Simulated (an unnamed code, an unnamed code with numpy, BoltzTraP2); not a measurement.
# LiC: deformation potentials from strained cells, part 2 of 2

Wanted: volume and shear deformation potentials of LiC, with elastic constants from the same runs.

unnamed code; DFT PBEsol, scalar-relativistic, plane waves, PAW.

So far. Step 5 (Strained cell: uniform, -0.5 %): The pressure is -1.26 GPa.

**11. Strained cell: along z, -0.5 % (continued)**

From the run's Fermi level; bands 1 to 7 are filled. Levels at the listed points:

```
  k1    k2    k3  band 5 (eV)  band 6 (eV)  band 7 (eV)  band 8 (eV)  band 9 (eV)  band 10 (eV)
   0     0     0        -3.48       -2.023       -1.918        1.645        4.796         5.864
 0.5   0.5     0       -3.591       -3.069       -1.809        1.767        3.797         8.477
   0     0   0.5       -3.591       -3.069       -1.809        1.767        3.797         8.477
 0.5     0   0.5       -4.328       -2.501       -2.462        1.864        5.645         6.439
   0   0.5     0       -4.328       -2.501       -2.462        1.864        5.645         6.439
0.25  0.25  0.25        -3.78       -3.407       -1.604        2.415        4.172         7.821
```

**12. Deformation potentials**

Levels of different cells share no zero. Differences between bands need none; single edges are taken against the potential at the nuclei and a deep semicore band.

This step: DFT PBEsol, scalar-relativistic, plane waves, PAW (unnamed code with numpy post-processing).

This step gave:

```yaml
conduction_volume_potential: 4.604 eV, from the deepest semicore band
valence_volume_potential: 2.732 eV, from the deepest semicore band
longitudinal_constants: 66.8, 151.3, 77.8 GPa, along x, y and z of the run's Cartesian frame, ions relaxed
modulus_for_uniform_scaling_voigt: 38.2 GPa
bulk_modulus: 34.1 GPa
volume_deformation_potential_of_the_gap: 1.872 eV, dE_gap/dlnV
pressure_coefficient_of_the_gap: -59.7 meV/GPa
```

Central differences at +-0.005; hydro per unit volume strain; mean over a degenerate set; potential at the nuclei: smooth potential under a Gaussian of 0.2 Å, mean over atoms; neither reference gives absolute potentials. Deformation, by row:

```
strain        band  point  kx (Å⁻¹)  ky (Å⁻¹)  kz (Å⁻¹)  dE/d(strain), from the electrostatic potential at the nuclei (eV)  the same from the deepest semicore band (eV)  lowest branch less the mean (eV)  highest branch less the mean (eV)
 hydro  conduction      Γ         0         0         0                                                              3.517                                         4.604                                 -                                  -
 hydro  conduction      T      0.86     -0.65         0                                                              2.681                                         3.768                                 -                                  -
 hydro  conduction      R      0.86         0    -0.578                                                              3.515                                         4.603                                 -                                  -
 hydro     valence      W      0.86     -0.65    -0.578                                                              1.645                                         2.732                                 -                                  -
    xx  conduction      Γ         0         0         0                                                              6.283                                         7.317                                 -                                  -
    xx  conduction      T      0.86     -0.65         0                                                              3.328                                         4.362                                 -                                  -
    xx  conduction      R      0.86         0    -0.578                                                              3.739                                         4.773                                 -                                  -
    xx     valence      W      0.86     -0.65    -0.578                                                              1.068                                         2.102                                 -                                  -
    yy  conduction      Γ         0         0         0                                                              2.973                                         4.052                                 -                                  -
    yy  conduction      T      0.86     -0.65         0                                                              4.746                                         5.825                                 -                                  -
    yy  conduction      R      0.86         0    -0.578                                                              1.455                                         2.534                                 -                                  -
    yy     valence      W      0.86     -0.65    -0.578                                                              0.559                                         1.639                                 -                                  -
    zz  conduction      Γ         0         0         0                                                              1.281                                         2.436                                 -                                  -
    zz  conduction      T      0.86     -0.65         0                                                             -0.058                                         1.096                                 -                                  -
    zz  conduction      R      0.86         0    -0.578                                                              5.367                                         6.521                                 -                                  -
    zz     valence      W      0.86     -0.65    -0.578                                                              3.211                                         4.366                                 -                                  -
```

One per cent more volume, by uniform scaling, moves the gap of 3.24 eV by +19 meV.

**13. Summary of results**

- conduction volume potential: 4.604 eV, from the deepest semicore band
- valence volume potential: 2.732 eV, from the deepest semicore band
- longitudinal constants: 66.8, 151.3, 77.8 GPa, along x, y and z of the run's Cartesian frame, ions relaxed
- modulus for uniform scaling (Voigt): 38.2 GPa
- bulk modulus: 34.1 GPa
- volume deformation potential of the gap: 1.872 eV, dE_gap/dlnV
- pressure coefficient of the gap: -59.7 meV/GPa

The gap changes by 1.87 eV per unit of uniform volume strain, and by -60 meV per GPa of hydrostatic pressure. Uniform shrinking of the cell narrows the gap. Pressure strains the axes unevenly, so the pressure coefficient follows from the strain along each axis and is not the volume potential over the bulk modulus. Differences between bands need no reference. Shifts of a single edge depend on the reference, and neither one used here is absolute. The cell is held at the given size, where this functional leaves a pressure of -1.9 GPa; gaps, masses and elastic constants belong to that cell. Principal masses come from a fit over all directions and scatter against single directions by up to about 15 % where the bands are not parabolic. Below cubic symmetry pressure strains the axes unequally, so the pressure coefficient is built from the potentials along the axes and differs from −a/B.

Measured cost: 2.8 s on 2 threads of Arm Neoverse V2, shared host (unnamed code, relaxation of atoms and states at listed k-points, PBEsol, LiC, 4 atoms, k-mesh 6×6×6, cutoff 420 eV).

[Launcher and loader lines and one remark on files are left out of these logs.]

[Logs are printed without paths, hosts, clocks, repeated set-up lines and the standing remarks that a program may print on its own settings, such as how far it seeks lower states.]

[Hosts, paths, dates, database ids (printed as entryN), source tags and the programs' standing remarks are cut or masked in the printed files.]
